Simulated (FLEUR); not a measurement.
# EuO: which magnetic order is lowest

Aim: find out whether EuO carries moments, and which collinear order costs least.

Main program and level: FLEUR MaX-R8.1; LDA (VWN) with U = 4.02 eV, J = 0.7 eV on Eu f; all-electron FLAPW, Dirac cores, scalar-relativistic bands.

Most raw output is cut from this account.

**1. The structure**

Symmetry: Fm-3m, No. 225, cubic system. Conventional cell: a = 5.144 Å, b = 5.144 Å, c = 5.144 Å, α = 90.00°, β = 90.00°, γ = 90.00°. Nearest to Eu lie 6 O at 2.57 Å. Nearest to O lie 6 Eu at 2.57 Å. Farther neighbours and most contacts between anions are not listed.

Structure file:

```cif
data_structure
_symmetry_space_group_name_H-M 'Fm-3m'
_symmetry_Int_Tables_number 225
_cell_length_a 5.1439
_cell_length_b 5.1439
_cell_length_c 5.1439
_cell_angle_alpha 90.000
_cell_angle_beta 90.000
_cell_angle_gamma 90.000
_cell_volume 136.11
loop_
_atom_site_label
_atom_site_type_symbol
_atom_site_symmetry_multiplicity
_atom_site_Wyckoff_symbol
_atom_site_fract_x
_atom_site_fract_y
_atom_site_fract_z
_atom_site_occupancy
Eu1 Eu 4 a 0.00000 0.00000 0.00000 1
O1 O 4 b 0.50000 0.00000 0.00000 1
```

**2. Order 1, typed as ferro +**

The parallel start comes first: it shows whether parallel moments hold. A Hubbard U acts on the open shell, since semilocal functionals spread its electrons too much.

The file n_mmp_mat seeds the f occupations with whole cubic orbitals by Hund's first rule, so that the U acts from the first pass. inpgen writes inp.xml from crystal.txt; cutoffs, mixing, functional, smearing and local orbitals are then set in the file. The k list default-1 (kpts.xml, not shown) is a Γ-centred 8×8×8 mesh; where the ranks do not divide the number of points, some are split in two of half the weight.

Input file inp.xml:

```
<?xml version="1.0" encoding="UTF-8" standalone="no"?>
<fleurInput fleurInputVersion="0.39">
   <comment>
      EuO
   </comment>
   <calculationSetup>
      <cutoffs Kmax="3.6" Gmax="10.8" GmaxXC="10.8" numbands="0"/>
      <scfLoop itmax="130" minDistance="0.0001" maxIterBroyd="15" imix="Anderson" alpha="0.05" precondParam="0.0" spinf="2.0" sdNocoIR="T"/>
      <coreElectrons ctail="T" frcor="F" kcrel="0" coretail_lmax="0"/>
      <xcFunctional name="vwn" relativisticCorrections="F"/>
      <magnetism jspins="2"/>
      <soc l_soc="F" theta="0.0" phi="0.0" spav="F"/>
      <expertModes spex="0" secvar="F"/>
      <geometryOptimization l_f="F" forcealpha="1.0" forcemix="BFGS" epsdisp="0.00001" epsforce="0.00001"/>
      <ldaU l_linMix="F" mixParam="0.05" spinf="1.0"/>
   </calculationSetup>
   <cell>
      <bzIntegration valenceElectrons="23.0" mode="hist" fermiSmearingEnergy="0.00110248">
         <kPointListSelection listName="default-1"/>
         <xi:include xmlns:xi="http://www.w3.org/2001/XInclude" href="kpts.xml"> </xi:include>
      </bzIntegration>
      <xi:include xmlns:xi="http://www.w3.org/2001/XInclude" href="sym.xml"> </xi:include>
      <bulkLattice scale="1.0">
         <bravaisMatrix>
            <row-1>    0.0000000000000000     4.8602811061649698     4.8602811061649698</row-1>
            <row-2>    4.8602811061649698     0.0000000000000000     4.8602811061649698</row-2>
            <row-3>    4.8602811061649698     4.8602811061649698     0.0000000000000000</row-3>
         </bravaisMatrix>
      </bulkLattice>
   </cell>
   <atomSpecies>
      <species name="Europium (7.000" element="Eu" atomicNumber="63">
         <mtSphere radius="2.8" gridPoints="925" logIncrement="0.014"/>
         <atomicCutoffs lmax="10" lnonsphr="8"/>
         <electronConfig flipSpins="F">
            <coreConfig>(1s1/2) (2s1/2) (2p1/2) (2p3/2) (3s1/2) (3p1/2) (3p3/2) (4s1/2) (3d3/2) (3d5/2) (4p1/2) (4p3/2) (4d3/2) (4d5/2)</coreConfig>
            <valenceConfig>(5s1/2) (5p1/2) (5p3/2) (6s1/2) (4f5/2) (4f7/2)</valenceConfig>
            <stateOccupation state="(4f5/2)" spinUp="3.0" spinDown="0.0"/>
            <stateOccupation state="(4f7/2)" spinUp="4.0" spinDown="0.0"/>
         </electronConfig>
         <energyParameters s="6" p="6" d="5" f="4"/>
         <ldaU l="3" U="4.02" J="0.7" l_amf="F"/>
         <lo type="SCLO" l="0" n="5" eDeriv="0"/>
         <lo type="SCLO" l="1" n="5" eDeriv="0"/>
      </species>
      <species name="Oxygen (O)" element="O" atomicNumber="8">
         <mtSphere radius="1.71" gridPoints="565" logIncrement="0.019"/>
         <atomicCutoffs lmax="6" lnonsphr="4"/>
         <electronConfig flipSpins="F">
            <coreConfig>(1s1/2)</coreConfig>
            <valenceConfig>(2s1/2) (2p1/2) (2p3/2)</valenceConfig>
            <stateOccupation state="(2p1/2)" spinUp="0.666667" spinDown="0.666667"/>
            <stateOccupation state="(2p3/2)" spinUp="1.333333" spinDown="1.333333"/>
         </electronConfig>
         <energyParameters s="2" p="2" d="3" f="4"/>
      </species>
   </atomSpecies>
   <atomGroups>
      <atomGroup species="Europium (7.000">
         <relPos label="                   1">.0000000000 .0000000000 .0000000000</relPos>
         <force calculate="T" relaxXYZ="TTT"/>
      </atomGroup>
      <atomGroup species="Oxygen (O)">
         <relPos label="                   2">1.000/2.000 1.000/2.000 1.000/2.000</relPos>
         <force calculate="T" relaxXYZ="TTT"/>
      </atomGroup>
   </atomGroups>
   <output dos="F" band="F" slice="F">
      <bandDOS minEnergy="-.5*Htr" maxEnergy="0.5*Htr" sigma="0.015" storeEVData="T"/>
      <plotting iplot="0" polar="F">
         <plot TwoD="T" vec1="  1.0  0.0  0.0" vec2="  0.0  1.0  0.0" vec3="  0.0  0.0  1.0" zero="  0.0  0.0  0.0" file="plot"/>
      </plotting>
      <moessbauerParams electricFieldGradient="F" isomerShift="F" coreHyperfine="F" valenceHyperfine="F"/>
   </output>
</fleurInput>
```

Input file crystal.txt:

```
EuO
&input film=F cartesian=F /
0.00000000000  2.57195000000  2.57195000000
2.57195000000  0.00000000000  2.57195000000
2.57195000000  2.57195000000  0.00000000000
1.8897261246
1.0 1.0 1.0

2
63 0.00000000000  0.00000000000  0.00000000000 : 7.000
8 0.50000000000  0.50000000000  0.50000000000

&kpt div1=8 div2=8 div3=8 gamma=T /
```

Started as:

```console
> OMP_NUM_THREADS=1 inpgen -f crystal.txt > inpgen.log  # inp.xml is then edited as shown
> OMP_NUM_THREADS=1 mpirun -n 4 fleur_MPI > fleur.log
```

The job ended after 14 s (4 MPI ranks of Arm Neoverse N1, shared host; peak memory 0.2 GiB; 57 s of CPU time).

Numbers from this step:

```yaml
free_energy: -297149.8239 eV
program_s_band_gap_on_this_mesh_in_a_metal_only_a_level_spacing: 0.02340 eV
magnetization: 7 μB
final_state: ferromagnetic, with opposed induced moments
largest_moment: 6.903 μB
```

After 20 cycles the largest moment stands at 6.90 μB.

**3. Start 2: antiferro q=(0,1/2,1/2) +-**

Another pattern of signs weighs the neighbour shells otherwise.

The cell is doubled to 4 atoms to hold this order. The mesh is halved along the doubled vector, so that both cells sample the same points. The k list default-1 (kpts.xml, not shown) is a Γ-centred 8×4×8 mesh.

inp.xml, as its differences from that of step 2:

```diff
@@ -17,3 +17,3 @@
    <cell>
-      <bzIntegration valenceElectrons="23.0" mode="hist" fermiSmearingEnergy="0.00110248">
+      <bzIntegration valenceElectrons="46.0" mode="hist" fermiSmearingEnergy="0.00110248">
          <kPointListSelection listName="default-1"/>
@@ -25,4 +25,4 @@
             <row-1>    0.0000000000000000     4.8602811061649698     4.8602811061649698</row-1>
-            <row-2>    4.8602811061649698     0.0000000000000000     4.8602811061649698</row-2>
-            <row-3>    4.8602811061649698     4.8602811061649698     0.0000000000000000</row-3>
+            <row-2>    9.7205622123299396     0.0000000000000000     9.7205622123299396</row-2>
+            <row-3>    9.7205622123299396     4.8602811061649698     4.8602811061649698</row-3>
          </bravaisMatrix>
@@ -39,2 +39,16 @@
             <stateOccupation state="(4f7/2)" spinUp="4.0" spinDown="0.0"/>
+         </electronConfig>
+         <energyParameters s="6" p="6" d="5" f="4"/>
+         <ldaU l="3" U="4.02" J="0.7" l_amf="F"/>
+         <lo type="SCLO" l="0" n="5" eDeriv="0"/>
+         <lo type="SCLO" l="1" n="5" eDeriv="0"/>
+      </species>
+      <species name="Europium (-7.000" element="Eu" atomicNumber="63">
+         <mtSphere radius="2.8" gridPoints="925" logIncrement="0.014"/>
+         <atomicCutoffs lmax="10" lnonsphr="8"/>
+         <electronConfig flipSpins="F">
+            <coreConfig>(1s1/2) (2s1/2) (2p1/2) (2p3/2) (3s1/2) (3p1/2) (3p3/2) (4s1/2) (3d3/2) (3d5/2) (4p1/2) (4p3/2) (4d3/2) (4d5/2)</coreConfig>
+            <valenceConfig>(5s1/2) (5p1/2) (5p3/2) (6s1/2) (4f5/2) (4f7/2)</valenceConfig>
+            <stateOccupation state="(4f5/2)" spinUp="0.0" spinDown="3.0"/>
+            <stateOccupation state="(4f7/2)" spinUp="0.0" spinDown="4.0"/>
          </electronConfig>
@@ -62,4 +76,12 @@
       </atomGroup>
+      <atomGroup species="Europium (-7.000">
+         <relPos label="                   2">.0000000000 1.000/2.000 .0000000000</relPos>
+         <force calculate="T" relaxXYZ="TTT"/>
+      </atomGroup>
       <atomGroup species="Oxygen (O)">
-         <relPos label="                   2">1.000/2.000 1.000/2.000 1.000/2.000</relPos>
+         <relPos label="                   3">1.000/2.000 .0000000000 1.000/2.000</relPos>
+         <force calculate="T" relaxXYZ="TTT"/>
+      </atomGroup>
+      <atomGroup species="Oxygen (O)">
+         <relPos label="                   4">1.000/2.000 1.000/2.000 1.000/2.000</relPos>
          <force calculate="T" relaxXYZ="TTT"/>
```

Input file crystal.txt:

```
EuO
&input film=F cartesian=F /
0.00000000000  2.57195000000  2.57195000000
5.14390000000  0.00000000000  5.14390000000
5.14390000000  2.57195000000  2.57195000000
1.8897261246
1.0 1.0 1.0

4
63 0.00000000000  0.00000000000  0.00000000000 : 7.000
63 0.00000000000  0.50000000000  0.00000000000 : -7.000
8 0.50000000000  0.00000000000  0.50000000000
8 0.50000000000  0.50000000000  0.50000000000

&kpt div1=8 div2=4 div3=8 gamma=T /
```

Run time: 2.1 min. Hardware: 4 MPI ranks; peak memory 0.41 GiB; 8.5 min of CPU time.

Spin moment in the muffin-tin sphere by atom:

| atom | spin moment in the muffin-tin sphere (μB) |
| --- | --- |
| Eu1 | 6.84 |
| Eu2 | -6.84 |
| O3 | 0.03 |
| O4 | -0.03 |

Numbers from this step:

```
free energy                                                       : -594299.5798 eV
program's band gap on this mesh (in a metal only a level spacing) : 1.54e-8 eV
magnetization                                                     : 0 μB
final state                                                       : antiferromagnetic
```

It lies 34.0 meV a seeded atom over the first start, and its largest moment is 6.84 μB against 6.90 μB.

**4. Order 3, typed as antiferro q=(0,0,1/2) +-**

Reversing part of the moments tests the sign of the couplings between them.

This order needs a doubled cell of 4 atoms. The mesh is halved along the doubled vector, so that both cells sample the same points. The k list default-1 (kpts.xml, not shown) is a Γ-centred 8×8×4 mesh.

inp.xml, as its differences from that of step 3:

```diff
@@ -25,4 +25,4 @@
             <row-1>    0.0000000000000000     4.8602811061649698     4.8602811061649698</row-1>
-            <row-2>    9.7205622123299396     0.0000000000000000     9.7205622123299396</row-2>
-            <row-3>    9.7205622123299396     4.8602811061649698     4.8602811061649698</row-3>
+            <row-2>    4.8602811061649698     0.0000000000000000     4.8602811061649698</row-2>
+            <row-3>    9.7205622123299396     9.7205622123299396     0.0000000000000000</row-3>
          </bravaisMatrix>
@@ -77,3 +77,3 @@
       <atomGroup species="Europium (-7.000">
-         <relPos label="                   2">.0000000000 1.000/2.000 .0000000000</relPos>
+         <relPos label="                   2">.0000000000 .0000000000 1.000/2.000</relPos>
          <force calculate="T" relaxXYZ="TTT"/>
@@ -81,7 +81,4 @@
       <atomGroup species="Oxygen (O)">
-         <relPos label="                   3">1.000/2.000 .0000000000 1.000/2.000</relPos>
-         <force calculate="T" relaxXYZ="TTT"/>
-      </atomGroup>
-      <atomGroup species="Oxygen (O)">
-         <relPos label="                   4">1.000/2.000 1.000/2.000 1.000/2.000</relPos>
+         <relPos label="                   3">1.000/2.000 1.000/2.000 1.000/4.000</relPos>
+         <relPos label="                   4">1.000/2.000 1.000/2.000 -1.000/4.000</relPos>
          <force calculate="T" relaxXYZ="TTT"/>
```

Input file crystal.txt:

```
EuO
&input film=F cartesian=F /
0.00000000000  2.57195000000  2.57195000000
2.57195000000  0.00000000000  2.57195000000
5.14390000000  5.14390000000  0.00000000000
1.8897261246
1.0 1.0 1.0

4
63 0.00000000000  0.00000000000  0.00000000000 : 7.000
63 0.00000000000  0.00000000000  0.50000000000 : -7.000
8 0.50000000000  0.50000000000  0.25000000000
8 0.50000000000  0.50000000000  0.75000000000

&kpt div1=8 div2=8 div3=4 gamma=T /
```

Wall time 99 s (4 MPI ranks); peak memory 0.37 GiB; 6.6 min of CPU time.

Spin moment in the muffin-tin sphere by atom:

| atom | spin moment in the muffin-tin sphere (μB) |
| --- | --- |
| Eu1 | 6.85 |
| Eu2 | -6.85 |
| O3 | 0.00 |
| O4 | 0.00 |

Numbers from this step:

* free energy: -594299.5798 eV
* program's band gap on this mesh (in a metal only a level spacing): 0 eV
* magnetization: 0 μB
* final state: antiferromagnetic

It lies 34.0 meV a seeded atom over the first start, and its largest moment is 6.85 μB against 6.90 μB.

**5. Energies of the orders**

Free energies are divided by the number of seeded atoms, so that cells of unlike size compare. Wavevectors q in the names are fractions of the primitive cell's reciprocal vectors.

Orders:

| start | final state | typed order kept | energy over the lowest (meV a seeded atom) | largest sphere moment (μB) | net moment (μB a primitive cell) | mesh matched | CPU time (s) |
| --- | --- | --- | --- | --- | --- | --- | --- |
| ferro + | ferromagnetic, with opposed induced moments | yes | 0 | 6.903 | 7 | yes | 57.37 |
| antiferro q=(0,1/2,1/2) +- | antiferromagnetic | yes | 33.99 | 6.841 | 0 | yes | 509.8 |
| antiferro q=(0,0,1/2) +- | antiferromagnetic | yes | 33.99 | 6.852 | 0 | yes | 396.8 |

**6. What came out**

```json
{
  "lowest state found": "ferromagnetic (typed ferro +)",
  "largest site spin moment": "6.90 μB",
  "next finished state": "antiferromagnetic, 34.0 meV a seeded atom higher"
}
```

**Reading.** The lowest state found is ferromagnetic, reached from the start ferro +, with moments up to 6.90 μB. The next finished state costs 34 meV a seeded atom. Only 3 starts were tried; other patterns of signs, canted and longer-period orders were not. The f shell is half filled, so the spin-only picture is fair.

[Logs and program files are shortened in this print: banners, set-up blocks, solver, clock and traceback lines can be left out without a mark of their own.]

[Logs are printed without paths, hosts, clocks, repeated set-up lines and the standing remarks that a program may print on its own settings, such as how far it seeks lower states.]

[Hosts, paths, dates, database ids (printed as entryN), source tags and the programs' standing remarks are cut or masked in the printed files.]

[Where a cell is said to come from a database of computed structures, the database is the Materials Project.]
